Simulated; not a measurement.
# Al2O3 (R-3c): Mo_Al, q = 0, part 2 of 2

How does the lattice of Al2O3 (R-3c) respond to Mo_Al at charge 0, and which states lie at the filling edge? The model is a cell of 80 host atoms with 1 Al taken out and 1 Mo put in.

Plane-wave PAW DFT, PBEsol; relaxation and single points of a defect supercell.

So far: The structure; Geometry, PBEsol.

### 3. Single point on the relaxed structure

Level of this step: plane-wave PAW DFT, PBEsol; single point of a neutral defect supercell on the structure relaxed with PBEsol; PAW set soft_1.

The relaxed structure is kept and the sampling changed to a 2×2×2 shifted mesh. This run also reports how far each state near the gap is spread, and the spin density at the nuclei.

The sampling is now a 2×2×2 shifted mesh.

File q0_M1.point/input.yaml:

```yaml
crystal:
  checkpoint: "../q0_M1.relax.run"
  host: checkpoint
basis:
  ecutwfc: 420
  xc_grid: 2
hamiltonian:
  xc: pbesol
  pseudopotentials: { kind: paw, paw: { folder: soft_1 }, xc_functional: pbe }
kpoints:
  mp_grid: { grid: [2, 2, 2], shift: [0.5, 0.5, 0.5] }
magnetization:
  spin_polarized: true
  initial_magnetization: 1
  spin_locking: { lock_magnetization: hard }
scf:
  occupations: { method: fermi_dirac, width: 0.01 }
  max_iter: 80
output:
  forces: true
  eigenvalues: true
  charged_corrections:
    epsilon: [3.29, 3.29, 3.26]
    static_epsilon: [9.66, 9.66, 11.75]
    defect_position: [0.426023, 0.426023, 0.426023]
  eigenstates: { localisation: true }
  populations: true
  efg: {}
checkpoint:
  read: "../q0_M1.relax.run"
  write: "../q0_M1.point.run"
  compress: false
  write_wavefunctions: false
  write_every: 100000
```

The run is started by

```bash
$ dft run input.yaml --threads 4 --pin off --max-ram 15073MiB --backend cpu --events-out ev --progress --plain --runs-dir out
```

Numbers of over 12 decimals in the logs are rounded to 6 here.

The program printed:

```text
[...]
Warning: at least one further symmetry operation maps every atom of the structure, as the run holds it, onto an atom to within 2.47e-5 (fractional), and is not used: no operation is sought that the atoms, as the run holds them, miss by more than 2.00e-5, [...]
crystal.checkpoint: the structure is that of <dir>, a `relax` run, at its step 5: its result, under pbesol at a charge of 0 e; 80 atoms read, 1 with a starting moment; crystal.structure_sha256 for this input is
Mo: output.efg is read without spin–orbit coupling, which moves field gradients at and beside such atoms by some per cent and up to a factor of two; PAW files take it under magnetization.noncollinear and magnetization.spin_orbit
[...]
Crystal: 80 atoms, lattice volume = 684.717 Å³
Basis set: ecut = 420 eV, 13355 PW (Γ), exchange–correlation on 144×144×144 points (8 copies of the dense FFT grid, shifted against one another)
Bands: 278, of which v1, the nominal top of the filled ones, is band 198 counted from 1 (197 counted from 0)
Symmetry: 1 space group operations
[...]
k-points: 4 of 8 (time reversal used)
[...]
Stability of the state it starts from, as read at its close in the collinear treatment: not read negative (Ritz values of 1 − χ₀K, real part plus size of imaginary part, from 0.059 to 0.34, by its mixing steps under no symmetry); [...]
Starting moments: Σ|m| = 1 μB on 1 of 80 sites; this step starts from the density that it was given
[...]
iter 1 solved again at ethr=1.80e-7 eV; its pass at ethr=3.10e-3 eV (dr2=7.12e-4 eV) is discarded
[...]
SCF iter   6: F=-48197.690771 eV  HF=-48197.690771 eV  |F-HF|=2.80e-9  |Δ(HF+E_count)|=   1.67e-8  Δρ=6.53e-7 (↑6.53e-7 ↓6.39e-7)  dr2=9.99e-9  dr2_m=1.96e-10  M=1.000 μB ∫|m|=1.850 μB  ethr=2.53e-11  ⟨swp⟩=11.4  Hψ=8603  notcnv=0
SCF 1 converged in 6 iterations: F = -48197.690771 eV  dr2 = 9.99e-9
[...]
SCF converged after 6 iterations
[...]
Magnetization: 1.0000 μB (198.0000 up, 197.0000 down)
Absolute magnetization: 1.9311 μB (∫|ρ↑−ρ↓|, with the PAW one-centre terms)
[...]
Per-site moments (μB) at R_I (Å): [(-0.000322829, 0.762281), (0.520987, 0.833969), (3.014658376820621e-5, 0.766889), [... 77 left out ...]
Free energy (F): -48197.690771 eV
[...]
Internal energy: -48197.690771 eV  (E = F + TS)
E sigma→0 (E₀):  -48197.690771 eV
Fermi energy:    11.943671 (↑ 11.748543, ↓ 12.063892) eV
[...]
--- Forces (eV/Å), atoms counted from 1 ---
  atom   1  Al     0.00015342    -0.00001675     0.01679738
  atom   2  Mo     0.00038975    -0.00110043    -0.02403295
  [... 15 atoms left out ...]
  atom  18  O      0.00102481     0.00591963    -0.00424302
  [... 1 atom left out ...]
  atom  20  O     -0.01749486    -0.00000654     0.00978039
  [... 4 atoms left out ...]
  atom  25  O      0.00308376    -0.00445743    -0.00447117
  atom  26  O      0.00795740     0.01402335     0.01030118
  [... 6 atoms left out ...]
  atom  33  Al     0.00972499     0.00557605     0.00562256
  [... 13 atoms left out ...]
  atom  47  O     -0.00512044    -0.00161422    -0.00393599
  [... 1 atom left out ...]
  atom  49  O      0.00877232    -0.01363819     0.01007237
  [... 13 atoms left out ...]
  atom  63  Al    -0.00010605    -0.01051461     0.00499315
  [... 17 atoms left out ...]
  max |Σ_I F_I| component: 3.64e-6 eV/Å
--- PAW observables at the nuclei: V_zz in 10²¹ V/m², potentials from the cell's mean, atoms counted from 1 ---
  atom   1  Al V_zz =    +1.058614   η = 0.0003   by run symmetry: allowed
            electrostatic potential = -1231.609211 V   contact ρ = 10081.803921 e/Å³   contact ρ_s (e/Å³): all electrons -0.001741, valence -0.000698
  atom   2  Mo V_zz =    +1.245991   η = 0.0021   by run symmetry: allowed
[...]
atom  18  O  V_zz =    -3.897602   η = 0.4196   by run symmetry: allowed
[...]
atom  20  O  V_zz =    -3.548244   η = 0.5364   by run symmetry: allowed
[...]
atom  25  O  V_zz =    -3.897136   η = 0.4197   by run symmetry: allowed
[...]
atom  26  O  V_zz =    -3.548250   η = 0.5363   by run symmetry: allowed
[...]
atom  33  Al V_zz =    -0.475719   η = 0.4865   by run symmetry: allowed
[...]
atom  47  O  V_zz =    -3.897255   η = 0.4198   by run symmetry: allowed
[...]
atom  49  O  V_zz =    -3.548343   η = 0.5362   by run symmetry: allowed
[...]
atom  63  Al V_zz =    -0.475544   η = 0.4867   by run symmetry: allowed
[...]
--- Band table (eV; the first three rows and the last of 8) ---
[...]
[... further k-points left out ...]
--- Löwdin populations: 80 sites ---
  site symbol       q [e]    m [muB]
     0     Al      1.7657     0.0009
     1     Mo     12.8840     0.8995
  [... 15 atoms left out ...]
    17      O      6.7229    -0.0015
  [... 1 atom left out ...]
    19      O      6.7206     0.0183
  [... 4 atoms left out ...]
    24      O      6.7229    -0.0015
    25      O      6.7206     0.0183
  [... 6 atoms left out ...]
    32     Al      1.7633     0.0024
  [... 13 atoms left out ...]
    46      O      6.7229    -0.0015
  [... 1 atom left out ...]
    48      O      6.7206     0.0184
  [... 13 atoms left out ...]
    62     Al      1.7633     0.0024
  [... 17 atoms left out ...]
  spilling = 0.007714 (of n_electrons = 395.000000)
```

The job ended after 2 min (4 threads of Arm Neoverse V2, shared host; peak memory 4.1 GiB).

Under PBEsol at a 2×2×2 shifted mesh the largest force component on this structure is 0.02 eV/Å.

States next to the filling edge at the first k-point, on the run's own zero (eigenstates.tsv). The participation number counts the atoms that a state is spread over, of 80; bands count from 0.

| spin | band | energy (eV) | occupation | participation | largest share on | share |
| --- | --- | --- | --- | --- | --- | --- |
| down | 191 | 7.549 | 1.00 | 45.7 | O39 | 0.03 |
| down | 192 | 7.590 | 1.00 | 43.3 | O18 | 0.04 |
| down | 193 | 7.616 | 1.00 | 44.9 | O57 | 0.03 |
| down | 194 | 7.759 | 1.00 | 48.9 | O80 | 0.03 |
| down | 195 | 7.759 | 1.00 | 43.5 | O76 | 0.05 |
| down | 196 | 11.640 | 1.00 | 2.2 | Mo2 | 0.66 |
| down | 197 | 12.480 | 0.00 | 2.1 | Mo2 | 0.68 |
| down | 198 | 12.490 | 0.00 | 2.1 | Mo2 | 0.68 |
| down | 199 | 14.203 | 0.00 | 79.1 | O16 | 0.01 |
| down | 200 | 15.407 | 0.00 | 2.9 | Mo2 | 0.58 |
| down | 201 | 15.415 | 0.00 | 2.9 | Mo2 | 0.58 |
| up | 192 | 7.588 | 1.00 | 43.7 | O18 | 0.04 |
| up | 193 | 7.611 | 1.00 | 44.7 | O57 | 0.03 |
| up | 194 | 7.755 | 1.00 | 44.3 | O80 | 0.05 |
| up | 195 | 7.755 | 1.00 | 49.1 | O79 | 0.03 |
| up | 196 | 11.242 | 1.00 | 2.2 | Mo2 | 0.67 |
| up | 197 | 11.255 | 1.00 | 2.2 | Mo2 | 0.67 |
| up | 198 | 12.234 | 0.00 | 2.2 | Mo2 | 0.67 |
| up | 199 | 14.193 | 0.00 | 79.1 | O16 | 0.01 |
| up | 200 | 15.121 | 0.00 | 2.9 | Mo2 | 0.58 |
| up | 201 | 15.130 | 0.00 | 2.8 | Mo2 | 0.58 |
| up | 202 | 15.662 | 0.00 | 77.9 | Al1 | 0.02 |

Under PBEsol at the first k-point of a 2×2×2 shifted mesh, the highest filled state is spin down, spread over 2 of 80 atoms, and the lowest empty one, 0.59 eV above it, is spin up, spread over 2 of 80 atoms.

Löwdin populations of the atoms near the centre, and their excess over far atoms of the same element, which can also hold differences between inequivalent host sites (the log counts sites from 0):

| atom | distance from the centre (Å) | electrons | excess |
| --- | --- | --- | --- |
| Mo2 | 0.00 | 12.884 | - |
| O26 | 2.02 | 6.721 | -0.054 |
| O20 | 2.02 | 6.721 | -0.054 |
| O49 | 2.02 | 6.721 | -0.054 |
| O25 | 2.08 | 6.723 | -0.052 |
| O47 | 2.08 | 6.723 | -0.052 |
| O18 | 2.08 | 6.723 | -0.052 |
| Al1 | 2.69 | 1.766 | 0.021 |

The largest moments in the atoms' spheres: Mo2 0.52, O49 0.02, O20 0.02, O26 0.02, Al11 0.00, Al21 0.00 μB.

Isotropic hyperfine couplings from the contact spin densities (Fermi contact term with core polarisation, no dipolar part), the largest:

| atom | isotope | distance from the centre (Å) | contact spin density (e/Å³) | A (MHz) |
| --- | --- | --- | --- | --- |
| Mo2 | 95Mo | 0.00 | -2.13 | 92.2 |
| Al11 | 27Al | 3.27 | 0.110 | 19.0 |
| Al21 | 27Al | 3.26 | 0.110 | 18.9 |
| Al41 | 27Al | 3.26 | 0.110 | 18.9 |
| Al44 | 27Al | 3.54 | 0.0993 | 17.2 |
| Al24 | 27Al | 3.53 | 0.0993 | 17.2 |
| Al14 | 27Al | 3.54 | 0.0993 | 17.1 |
| Al54 | 27Al | 3.53 | 0.0572 | 9.9 |
| Al64 | 27Al | 3.53 | 0.0571 | 9.9 |
| Al34 | 27Al | 3.53 | 0.0571 | 9.9 |

### 4. Results

```yaml
charge: 0
total_moment: 1.00 μB, locked in the input
energy_over_the_lowest_state_of_this_charge_uncorrected: 0.61 eV
energy_gained_in_the_first_finished_relaxation_of_this_state_as_set_up: 3.91 eV, from the randomly displaced start
largest_displacement_from_the_ideal_sites: 0.16 Å
neighbours_of_mo2: O 2.02, O 2.02, O 2.02, O 2.08, O 2.08, O 2.08 Å
move_of_mo2_off_its_site: 0.00 Å
highest_filled_state_at_the_first_k_point: spin down, spread over 2 of 80 atoms
lowest_empty_state_at_the_first_k_point: 0.59 eV above it, spin up, spread over 2 of 80 atoms
largest_contact_hyperfine_coupling: 92 MHz (95Mo, Mo2)
```

At charge 0 the cell relaxes by 3.91 eV from its start (a figure that depends in part on that start) in its first finished relaxation; after the last one (PBEsol) atoms stand up to 0.16 Å from the ideal sites; at the first k-point the highest filled state is spread over 2 of 80 atoms and the lowest empty one lies 0.59 eV above it. place-levels (PBEsol) holds charge 0 at 3 μB (lowest) and 1 μB (0.61 eV over the lowest), and puts (+1/0) at 2.71 eV and (0/−1) at 5.45 eV above the valence top, with a gap of 6.04 eV. Another run of this charge, with another spin or start, lies 0.61 eV lower under PBEsol at a 2×2×2 shifted mesh, so this is not the ground state. The energy fell by 3.915 eV from the randomly displaced start; against the sites as typed, O26 ends farthest off, by 0.16 Å, once the mean shift is taken out. Limits: PBEsol makes the gap too small and tends to spread out bound carriers.

[Logs are printed without paths, hosts, clocks, repeated set-up lines and the standing remarks that a program may print on its own settings, such as how far it seeks lower states.]

[Hosts, paths, dates, database ids (printed as entryN), source tags and the programs' standing remarks are cut or masked in the printed files.]

[A defect's name tells the site on which it was built; relaxed atoms can leave that site.]

[For some hosts the program warned that the k-mesh of the response run may be too coarse for force constants and the static dielectric constant; such warnings are not shown here.]
